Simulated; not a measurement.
# Band gap of Sr2Ta2O7 (Cmcm) from density functionals to GW

Wanted: a ladder of band gaps for Sr2Ta2O7 (Cmcm), from density functionals to G0W0.

Main program and level: unnamed code; density functionals, hybrids and G0W0, plane waves, PAW.

### Step 1. Set-up

Symmetry: Cmcm, No. 63, orthorhombic system. Conventional cell: a = 3.961 Å, b = 27.373 Å, c = 5.711 Å, α = 90.00°, β = 90.00°, γ = 90.00°. Sr has 6 O at 2.49 to 2.58 Å nearest. Nearest to Sr lie 12 O at 2.62 to 2.86 Å. Nearest to Ta lie 6 O at 1.87 to 2.15 Å. Nearest to Ta lie 6 O at 1.91 to 2.07 Å. Nearest to O lie 2 Ta at 2.07 Å and 4 Sr at 2.84 Å. Nearest to O lie 2 Ta at 1.99 Å and 3 Sr at 2.73 to 2.86 Å. Farther neighbours and most contacts between anions are not listed.

The cell and positions are those that the Materials Project relaxed with its own functionals (PBE, PBE+U or r2SCAN), kept fixed. Spin-orbit coupling is left out unless a step names it. The default PAW set here is soft_2. Its files were made with PBE.

### Step 2. LDA on the 6×6×4 mesh

Levels along a band path and on the mesh show where this functional puts the band edges.

This step: DFT, LDA, plane waves, PAW.

input.yaml

```yaml
crystal:
  lattice:
    - [1.98040119, -13.6865885, 0.0]
    - [1.98040119, 13.6865885, 0.0]
    - [0.0, 0.0, 5.7114251]
  atoms:
    - { symbol: Sr, position: [0.28630084, 0.71369916, 0.75] }
    - { symbol: Sr, position: [0.71369916, 0.28630084, 0.25] }
    - { symbol: Sr, position: [0.44684556, 0.55315444, 0.25] }
    - { symbol: Sr, position: [0.55315444, 0.44684556, 0.75] }
    - { symbol: Ta, position: [0.84052799, 0.15947201, 0.25] }
    - { symbol: Ta, position: [0.15947201, 0.84052799, 0.75] }
    - { symbol: Ta, position: [0.94508996, 0.05491004, 0.75] }
    - { symbol: Ta, position: [0.05491004, 0.94508996, 0.25] }
    - { symbol: O, position: [0.0, 0.0, 0.0] }
    - { symbol: O, position: [0.0, 0.0, 0.5] }
    - { symbol: O, position: [0.54672489, 0.45327511, 0.25] }
    - { symbol: O, position: [0.45327511, 0.54672489, 0.75] }
    - { symbol: O, position: [0.90089705, 0.09910295, 0.0081092] }
    - { symbol: O, position: [0.09910295, 0.90089705, 0.9918908] }
    - { symbol: O, position: [0.09910295, 0.90089705, 0.5081092] }
    - { symbol: O, position: [0.90089705, 0.09910295, 0.4918908] }
    - { symbol: O, position: [0.79384552, 0.20615448, 0.48829209] }
    - { symbol: O, position: [0.20615448, 0.79384552, 0.51170791] }
    - { symbol: O, position: [0.20615448, 0.79384552, 0.98829209] }
    - { symbol: O, position: [0.79384552, 0.20615448, 0.01170791] }
    - { symbol: O, position: [0.35098329, 0.64901671, 0.25] }
    - { symbol: O, position: [0.64901671, 0.35098329, 0.75] }
kpoints:
  mp_grid: { grid: [6, 6, 4] }
  band_path:
    path:
      - [[0.0, 0.0, 0.0], [-0.5, 0.5, 0.0], [-0.25523427, 0.74476573, 0.0]]
      - [[0.25523427, 0.25523427, 0.0], [0.0, 0.0, 0.0], [0.0, 0.0, 0.5], [0.25523427, 0.25523427, 0.5]]
      - [[-0.25523427, 0.74476573, 0.5], [-0.5, 0.5, 0.5], [-0.5, 0.5, 0.0]]
      - [[0.0, 0.0, 0.0], [0.0, 0.5, 0.0], [0.0, 0.5, 0.5], [0.0, 0.0, 0.5], [-0.5, 0.5, 0.5]]
    npoints: 10
hamiltonian:
  xc: lda
scf:
  occupations: { method: fermi_dirac, width: 0.02 }
  n_extra_bands: 11
output:
  eigenvalues: true
```

The run is started by

```console
dft run input.yaml --threads 24 --pin off --max-ram 82944MiB --backend cuda --events-out ev --progress --plain --runs-dir out --devices 1 --max-vram 78GiB
```

Numbers of over 12 decimals in the logs are rounded to 6 here.

The program printed:

```text
basis.fft_grid_basis auto: the FFT boxes are laid along the combinations [[1, 1, 0], [0, 1, 0], [0, 0, 1]] of the cell's own vectors, 3.961, 13.829 and 5.711 Å long. The dense box has 27×96×40 points. Along the cell's own vectors, as sized, it would have 96×96×40, 3.56 times as many. Of the 8 symmetry operations that the crystal satisfies within crystal.symmetry.tolerance (time reversal apart; of a slab, those that k [...]
scf.n_extra_bands = 11 over 88 filled bands (N_el = 176.0): the run solves 99 bands
GPUs: using 1 of 1 available (devices: 1).
Engine: dft, aarch64-unknown-linux-gnu
Pseudopotentials: kind: paw
Pseudopotential: Sr, paw, valence charge 10, recommended cutoff 420 eV (normal), Sr.paw
Pseudopotential: Ta, paw, valence charge 13, recommended cutoff 420 eV (normal), Ta.paw
Pseudopotential: O, paw, valence charge 6, recommended cutoff 420 eV (normal), O.paw
Functional definition: SPW92
  exchange = slater_x
  correlation = pw_c
concurrent solve slots: 20 of 24 are kept, ahead of what memory takes: no pass of the eigensolver takes more rounds on 20
device memory: the entry about to start is reckoned to put 18.6 GiB on a device that reports 165.0 GiB free (of which the cap on the GPU budget leaves the run 78.0 GiB)
GPU FFT provider: cuFFT
GPU libraries: cuBLAS 13.8.1, cuFFT 12.4.0, cuSOLVER 12.3.2
GPU matrix products: emulated (plane waves: as basis.precision tells), large ones in fixed point in workspaces of 1.00 GiB
Crystal: 22 atoms, lattice volume = 309.616 Å³
Basis set: ecut = 420 eV, 6073 PW (Γ), FFT grids on a1+a2, a2, a3
Bands: 99, of which v1, the nominal top of the filled ones, is band 88 counted from 1 (87 counted from 0)
Symmetry: 8 space group operations
Space group: Cmcm (ITA 63), of the structure as read, at distance tolerance 6.8e-5 Å
k-points: 39 of 144
Non-local potential: Sr, projectors of the file, l = 0: 3, l = 1: 2, l = 2: 2
Non-local potential: Ta, projectors of the file, l = 0: 3, l = 1: 2, l = 2: 2, l = 3: 1
Non-local potential: O, projectors of the file, l = 0: 2, l = 1: 2, l = 2: 1
PAW form: soft (Blöchl's): semilocal exchange-correlation on the pseudo side does not see the compensation charge
PAW frozen core: Sr, regenerated for the run's functional, and the local potential with it (the file was generated under x = pbe(κ = 0.804, μ = 0.219515), c = pbe(β = 0.066725))
PAW frozen core: Ta, regenerated for the run's functional, and the local potential with it (the file was generated under x = pbe(κ = 0.804, μ = 0.219515), c = pbe(β = 0.066725))
PAW frozen core: O, regenerated for the run's functional, and the local potential with it (the file was generated under x = pbe(κ = 0.804, μ = 0.219515), c = pbe(β = 0.066725))
PAW one-centre angular grid: Sr, 110 points (default); XC on 64 Gauss nodes
PAW one-centre angular grid: Ta, 590 points (default); XC on 64 Gauss nodes
PAW one-centre angular grid: O, 110 points (default); XC on 64 Gauss nodes
Initial density: superposition of atomic densities (neutral atoms: chi_scale 0, normalization atom), corrected by the library's trained network
Initial wavefunctions: pseudopotential atomic-orbital guess
GPU buffer pool allocated for 103680 grid points (all kernels)
GPU transforms: local potential and band sums: pruned to the plane-wave sphere, on 27×96×40
Functional: x = slater, c = lda
SCF iter   1: F=—  HF=-60315.485836 eV  |F-HF|=—  |Δ(HF+E_count)|=         —  Δρ=1.92e-2  dr2=1.19e0  ethr=1.77e-3  ⟨swp⟩=8.3  Hψ=18883  notcnv=0  defer=7
preconditioner: auto → Resta (q_TF=auto, 2.483 Å⁻¹)  ε∞=5.3  [insulator: Δε(μ)=2.575 eV  Ē_g=11.842 eV  σ=0.020 eV  W_gap=1.00  n_scr=78 (ndim 8)  ℏωp=24.6 eV  f_vac=0.075  D(μ)=0.00/eV (n_scr^D=0)  ε∞_Penn≈5.3]
SCF iter   2: F=—  HF=-60315.248984 eV  |F-HF|=—  |Δ(HF+E_count)|=   2.37e-1  Δρ=6.81e-3  dr2=8.00e-2  ethr=6.76e-4  ⟨swp⟩=2.9  Hψ=7217  notcnv=0  defer=205
SCF iter   3: F=—  HF=-60315.230209 eV  |F-HF|=—  |Δ(HF+E_count)|=   1.88e-2  Δρ=2.29e-3  dr2=1.08e-2  ethr=4.54e-5  ⟨swp⟩=2.4  Hψ=6430  notcnv=0  defer=205
SCF iter   4: F=—  HF=-60315.227777 eV  |F-HF|=—  |Δ(HF+E_count)|=   2.43e-3  Δρ=1.02e-3  dr2=2.79e-3  ethr=6.14e-6  ⟨swp⟩=2.1  Hψ=5519  notcnv=0  defer=205
SCF iter   5: F=—  HF=-60315.227213 eV  |F-HF|=—  |Δ(HF+E_count)|=   5.64e-4  Δρ=2.01e-4  dr2=1.65e-4  ethr=1.59e-6  ⟨swp⟩=2.0  Hψ=6227  notcnv=0  defer=205
SCF iter   6: F=—  HF=-60315.227239 eV  |F-HF|=—  |Δ(HF+E_count)|=   2.59e-5  Δρ=9.11e-5  dr2=3.64e-5  ethr=9.35e-8  ⟨swp⟩=2.0  Hψ=5463  notcnv=0  defer=205
SCF iter   7: F=—  HF=-60315.227603 eV  |F-HF|=—  |Δ(HF+E_count)|=   3.65e-4  Δρ=5.32e-5  dr2=1.03e-5  ethr=2.07e-8  ⟨swp⟩=2.0  Hψ=6287  notcnv=0  defer=205
SCF iter   8: F=—  HF=-60315.227602 eV  |F-HF|=—  |Δ(HF+E_count)|=   1.06e-6  Δρ=2.28e-5  dr2=2.13e-6  ethr=5.87e-9  ⟨swp⟩=2.0  Hψ=6171  notcnv=0  defer=205
SCF iter   9: F=—  HF=-60315.227602 eV  |F-HF|=—  |Δ(HF+E_count)|=   1.34e-7  Δρ=5.63e-6  dr2=1.52e-7  ethr=1.21e-9  ⟨swp⟩=2.0  Hψ=5968  notcnv=0  defer=205
SCF iter  10: F=—  HF=-60315.227602 eV  |F-HF|=—  |Δ(HF+E_count)|=   3.50e-8  Δρ=6.67e-6  dr2=1.29e-7  ethr=5.68e-11  ⟨swp⟩=10.3  Hψ=14278  notcnv=0
SCF iter  11: F=-60315.227602 eV  HF=-60315.227602 eV  |F-HF|=2.91e-11  |Δ(HF+E_count)|=   2.84e-8  Δρ=8.00e-7  dr2=2.80e-9  ethr=5.68e-11  ⟨swp⟩=1.0  Hψ=10163  notcnv=0
SCF 1 converged in 11 iterations: F = -60315.227602 eV  dr2 = 2.80e-9
[...]
concurrent solve slots: 23 of 24 are kept, ahead of what memory takes: no pass of the eigensolver takes more rounds on 23
device memory: the entry about to start is reckoned to put 16.3 GiB on a device that reports 165.0 GiB free (of which the cap on the GPU budget leaves the run 78.0 GiB)
NSCF: frozen V_eff on 114 k-points
SCF converged after 11 iterations
Free energy (F): -60315.227602 eV
Harris-Foulkes:  -60315.227602 eV  (|F-HF|=2.91e-11)
Internal energy: -60315.227602 eV  (E = F + TS)
E sigma→0 (E₀):  -60315.227602 eV
Fermi energy:    9.431485 eV
--- Per-component energies (eV) ---
  E_band       = -1197.303850
  E_kinetic    = 4875.390188
  E_local      = -12112.978904  (includes V_loc(G=0)·N_el)
  E_nonlocal   = 1603.097477
  E_hartree    = 4183.760131
  E_xc         = -2568.275868
  E_vxc        = -2768.208128  (∫ρ·V_xc dr)
  E_paw        = -45044.796245  (= ΣΔE_a)
  E_vpaw       = -1162.161679  (= ΣTr[D̂ρ^β])
  E_aug_tail   = 0.035578  (compensation charges beyond the density's cutoff)
  E_ewald      = -11255.029013
  E_core_change = 3.569054  (= ΣΔE_core)
  E_smearing   = -0.000000  (= −TS)
  E_closure    = 0.000000  (closes the sum)
  Σ components = -60315.227602   (vs F -60315.227602, Δ=0.00e0)
--- Band table (eV; the first three rows and the last of 39) ---
  k-point 0: bands = [... 84 lower, 7.4201, 7.4370, 7.5632, 7.9636, 10.8634, 11.2759, 11.2837, 11.6405, ... 7 higher]
  k-point 1: bands = [... 84 lower, 7.1696, 7.2556, 7.4411, 7.7428, 11.0546, 11.2726, 11.6394, 11.8603, ... 7 higher]
  k-point 2: bands = [... 84 lower, 7.1573, 7.1573, 7.3884, 7.3884, 11.1992, 11.1992, 11.8285, 11.8285, ... 7 higher]
  k-point 38: bands = [... 84 lower, 7.0911, 7.0911, 7.3127, 7.3127, 11.2270, 11.2270, 11.7529, 11.7529, ... 7 higher]
```

Wall time 3.6 s (1 × NVIDIA GB200 (shared by 2 runs) with 24 threads of Arm Neoverse V2, shared host); peak memory 1.1 GiB; 43 s of CPU time.

Numbers from this step:

```yaml
filled_bands: 88
gap: 2.900 eV
valence_top_at: Γ
conduction_bottom_at: Γ
least_direct_gap: 2.900 eV
```

Over mesh and path the gap is 2.900 eV, direct, at k = Γ.

### Step 3. LDA+SOC on the 6×6×4 mesh

This run has two-component orbitals with spin-orbit coupling.

This step: DFT, LDA with spin-orbit coupling, plane waves, PAW.

input.yaml: that of step 2 with these lines changed.

```diff
@@ -32,7 +32,11 @@
     path:
-      - [[0.0, 0.0, 0.0], [-0.5, 0.5, 0.0], [-0.25523427, 0.74476573, 0.0]]
-      - [[0.25523427, 0.25523427, 0.0], [0.0, 0.0, 0.0], [0.0, 0.0, 0.5], [0.25523427, 0.25523427, 0.5]]
-      - [[-0.25523427, 0.74476573, 0.5], [-0.5, 0.5, 0.5], [-0.5, 0.5, 0.0]]
-      - [[0.0, 0.0, 0.0], [0.0, 0.5, 0.0], [0.0, 0.5, 0.5], [0.0, 0.0, 0.5], [-0.5, 0.5, 0.5]]
-    npoints: 10
+      - [0.0, 0.0, 0.0]
+      - [-0.5, 0.5, 0.0]
+      - [-0.25523427, 0.74476573, 0.0]
+      - [0.25523427, 0.25523427, 0.0]
+      - [0.0, 0.0, 0.5]
+      - [0.25523427, 0.25523427, 0.5]
+      - [-0.25523427, 0.74476573, 0.5]
+      - [-0.5, 0.5, 0.5]
+    npoints: 1
 hamiltonian:
@@ -40,4 +44,7 @@
 scf:
-  occupations: { method: fermi_dirac, width: 0.02 }
-  n_extra_bands: 11
+  occupations: { method: fixed }
+  n_extra_bands: 22
+magnetization:
+  noncollinear: true
+  spin_orbit: true
 output:
```

The program printed:

```text
[...]
GPUs: using 1 of 1 available (devices: 1).
[...]
non-collinear run that drives no moment, with spin-orbit: no starting moment large enough to seed its density (crystal.atoms[].spin), no starting occupations that ask for one, no magnetisation constraint and no magnetic field, so the semilocal B_xc is pinned to zero
[...]
Crystal: 22 atoms, lattice volume = 309.616 Å³
Basis set: ecut = 420 eV, 6073 PW (Γ), FFT grids on a1+a2, a2, a3
Bands: 198, of which v1, the nominal top of the filled ones, is band 176 counted from 1 (175 counted from 0)
Symmetry: 8 space group operations + 8 with time reversal
[...]
k-points: 39 of 144
Projection manifold: j_resolved (fully-relativistic pseudo-atomic orbitals)
[...]
SCF iter   1: F=—  HF=-60409.040278 eV  |F-HF|=—  |Δ(HF+E_count)|=         —  Δρ=5.60e-2  dr2=1.48e1  dr2_m=0.00e0 (ungated)  ethr=3.10e-3  |M|=0.00e0 ∫|m|=0.00e0 μB  |m|>n=0.0e0 m-floor=0.0e0 τ_xc=0.0e0  β_m=0.30  ⟨swp⟩=7.0  Hψ=19603  notcnv=0  defer=676
[...]
spin=Noncollinear: Resta preconditioning applied to the charge; magnetization (m_x, m_y, m_z) channels mix plain (no charge-response kernel on spin).
[...]
SCF 1 converged in 12 iterations: F = -60404.191490 eV  dr2 = 5.08e-8
[...]
SCF converged after 12 iterations
[...]
```

Wall time 5.7 s (1 × NVIDIA GB200 (shared by 2 runs) with 24 threads); peak memory 2 GiB.

This step gave:

```
gap                  : 2.864 eV
valence top at       : Γ
conduction bottom at : Γ
least direct gap     : 2.864 eV
```

Over mesh and listed points the gap is 2.864 eV, direct, at k = Γ. LDA+SOC against LDA: 2.864 − 2.900 = −0.036 eV, with the same mesh, set of files (read in its fully relativistic form for the spin-orbit run) and cutoff, and both edges at the same k points. The spin-orbit run sees mesh and listed points alone, so its gap is an upper bound: the coupling can move an edge off these points, and the change over the zone, its sign included where it is small, is not known.

### Step 4. HSE06 on the 4×4×4 mesh

HSE06 mixes in a quarter of exact exchange at short range.

This step: DFT, HSE06, plane waves, PAW.

input.yaml: that of step 3 with these lines changed.

```diff
@@ -29,3 +29,3 @@
 kpoints:
-  mp_grid: { grid: [6, 6, 4] }
+  mp_grid: { grid: [4, 4, 4] }
   band_path:
@@ -42,9 +42,6 @@
 hamiltonian:
-  xc: lda
+  xc: hse06
 scf:
   occupations: { method: fixed }
-  n_extra_bands: 22
-magnetization:
-  noncollinear: true
-  spin_orbit: true
+  n_extra_bands: 11
 output:
```

The program printed:

```text
[...]
GPUs: using 1 of 1 available (devices: 1).
[...]
davidson cushion auto → on  (no smearing: the cushion is to keep the highest requested band from converging to the state above it; pin scf.eigensolver.cushion to override)
[...]
Crystal: 22 atoms, lattice volume = 309.616 Å³
Basis set: ecut = 420 eV, 6073 PW (Γ), FFT grids on a1+a2, a2, a3
Bands: 99, of which v1, the nominal top of the filled ones, is band 88 counted from 1 (87 counted from 0)
[...]
hybrid outer 1: dexx = +8.907e-2 eV, tail = 1.19e-4 eV
[...]
SCF 3 converged in 5 iterations: F = -61892.884653 eV  dr2 = 1.69e-8
hybrid outer 2: dexx = +2.705e-6 eV, tail = 6.71e-8 eV, Δε = 4.06e-3 eV (about 1.04e-4 eV left of the loop's levels)
[...]
Internal energy: -61892.884654 eV  (E = F + TS)
E sigma→0 (E₀):  -61892.884654 eV
Fermi energy:    7.281066 eV
[...]
--- Band table (eV; the first three rows and the last of 21) ---
[...]
```

The job ended after 33 s (1 × NVIDIA GB200 (shared by 2 runs) with 24 threads; peak memory 3.8 GiB).

Numbers from this step:

```
gap                     : 4.426 eV
valence top at          : Γ
conduction bottom at    : Γ
least direct gap        : 4.426 eV
exact-exchange fraction : 0.25
```

Over mesh and listed points the gap is 4.426 eV, direct, at k = Γ. HSE06 against LDA: 4.426 − 2.900 = +1.526 eV. The runs also differ in mesh (6×6×4 and 4×4×4), so how much of this comes from the functional alone is not known.

### Step 5. PBE0 on the 4×4×4 mesh

PBE0 mixes in a quarter of exact exchange at all distances.

This step: DFT, PBE0, plane waves, PAW.

input.yaml: that of step 4 with these lines changed.

```diff
@@ -42,3 +42,3 @@
 hamiltonian:
-  xc: hse06
+  xc: pbe0
 scf:
```

The program printed:

```text
[...]
GPUs: using 1 of 1 available (devices: 1).
[...]
Crystal: 22 atoms, lattice volume = 309.616 Å³
Basis set: ecut = 420 eV, 6073 PW (Γ), FFT grids on a1+a2, a2, a3
Bands: 99, of which v1, the nominal top of the filled ones, is band 88 counted from 1 (87 counted from 0)
Symmetry: 8 space group operations
[...]
k-points: 21 of 64
[...]
SCF 1 stopped early in 5 iterations: F = -61882.568733 eV  dr2 = 4.19e-5
[...]
hybrid outer 1: dexx = +1.198e-1 eV, tail = 1.53e-4 eV
[...]
SCF 3 converged in 5 iterations: F = -61883.863239 eV  dr2 = 3.22e-8
[...]
Internal energy: -61883.863240 eV  (E = F + TS)
E sigma→0 (E₀):  -61883.863240 eV
Fermi energy:    6.884968 eV
[...]
--- Band table (eV; the first three rows and the last of 21) ---
[...]
```

Elapsed: 32 s, on 1 × NVIDIA GB200 (shared by 2 runs) with 24 threads; peak memory 3.6 GiB.

Numbers from this step:

```yaml
gap: 5.184 eV
valence_top_at: Γ
conduction_bottom_at: Γ
least_direct_gap: 5.184 eV
exact_exchange_fraction: 0.25
```

Over mesh and listed points the gap is 5.184 eV, direct, at k = Γ. PBE0 against HSE06: 5.184 − 4.426 = +0.758 eV, with the same mesh, files and cutoff, and both edges at the same k points.

### Step 6. G0W0@LDA, 4×4×2 mesh, 924 empty bands, screening to 120 eV

G0W0 replaces the xc potential by a self-energy built once from the orbitals of the start. Levels are corrected in the window of bands that the input names, at points of the mesh.

This step: G0W0 on LDA, plane waves, PAW.

input.yaml: that of step 5 with these lines changed.

```diff
@@ -29,20 +29,12 @@
 kpoints:
-  mp_grid: { grid: [4, 4, 4] }
-  band_path:
-    path:
-      - [0.0, 0.0, 0.0]
-      - [-0.5, 0.5, 0.0]
-      - [-0.25523427, 0.74476573, 0.0]
-      - [0.25523427, 0.25523427, 0.0]
-      - [0.0, 0.0, 0.5]
-      - [0.25523427, 0.25523427, 0.5]
-      - [-0.25523427, 0.74476573, 0.5]
-      - [-0.5, 0.5, 0.5]
-    npoints: 1
+  mp_grid: { grid: [4, 4, 2] }
 hamiltonian:
-  xc: pbe0
+  xc: lda
 scf:
   occupations: { method: fixed }
-  n_extra_bands: 11
-output:
-  eigenvalues: true
+gw:
+  n_empty_bands: 924
+  ecut_chi: 120.0
+  qp_bands: [v4, c4]
+  qp_kpoints: band_edges
+  screening: { model: contour_deformation }
```

The program printed:

```text
GPUs: using 1 of 1 available (devices: 1).
[...]
Crystal: 22 atoms, lattice volume = 309.616 Å³
Basis set: ecut = 420 eV, 6073 PW (Γ)
Bands: 110, of which v1, the nominal top of the filled ones, is band 88 counted from 1 (87 counted from 0)
Symmetry: 8 space group operations
[...]
k-points: 14 of 32
[...]
7    90     12.9254   -14.7534    -4.7733   -20.8955  0.7768    14.3244    14.2942  root
     7    91     13.0911   -14.6939    -4.8589   -20.9548  0.7748    14.5259    14.4931  root
[...]
13    89     11.2291   -14.0001    -4.2873   -19.5361  0.7958    12.4953    12.4777  root
    13    90     11.2291   -14.0001    -4.2873   -19.5361  0.7958    12.4953    12.4777  root
    13    91     11.7532   -13.9070    -4.4673   -19.6788  0.7920    13.0789    13.0576  root
    13    92     11.7532   -13.9070    -4.4673   -19.6788  0.7920    13.0789    13.0576  root
[key lines of the parts left out:]
SCF converged after 9 iterations
```

It took 65 s on 1 × NVIDIA GB200 (shared by 2 runs) with 24 threads; peak memory 4.6 GiB.

This step gave:

| Property | Result |
| --- | --- |
| bands summed | 1012 |
| RPA ε∞ on this mesh (eigenvalues) | 4.120, 4.459, 4.702 |
| plane waves in the screening matrix | 925 |
| G0W0 gap over the corrected points | 4.584 eV |
| k of the valence top | 0, 0, 0 |
| k of the conduction bottom | 0, 0, 0 |
| starting gap on the mesh | 2.893 eV |
| Z at the valence top | 0.7448 |
| Z at the conduction bottom | 0.8021 |
| least direct G0W0 gap over the corrected points | 4.584 eV |

Over all 14 irreducible mesh points the G0W0 gap is 4.584 eV, direct, at k = Γ. The LDA gap of this run on the mesh is 2.893 eV. The two states that bound the G0W0 gap lie that far apart at the start, so the correction of the gap is 4.584 − 2.893 = +1.691 eV.

(Continued in part 2 of 2.)

[Paths, hosts, dates, memory and timing lines, banners, echoed tables and standing remarks are left out of the program output.]

[Logs are printed without paths, hosts, clocks, repeated set-up lines and the standing remarks that a program may print on its own settings, such as how far it seeks lower states.]

[Runs of the session that timed out or met a known fault of the program may be left out.]

[Cells called generated may have been cut or substituted from an entry of the Crystallography Open Database or the Materials Project.]

[Hosts, paths, dates, database ids (printed as entryN), source tags and the programs' standing remarks are cut or masked in the printed files.]

[Where an RPA ε∞ is given, it is that of the G0W0 mesh and is not shown converged in it. Names of k-points follow the symmetry that the program found, which can be lower than the space group named. Band edges on a path are those of the sampled points; other points can move an edge, and change direct to indirect where valleys lie close.]

[Hybrid gaps are those of their k-mesh and are not shown converged in it.]
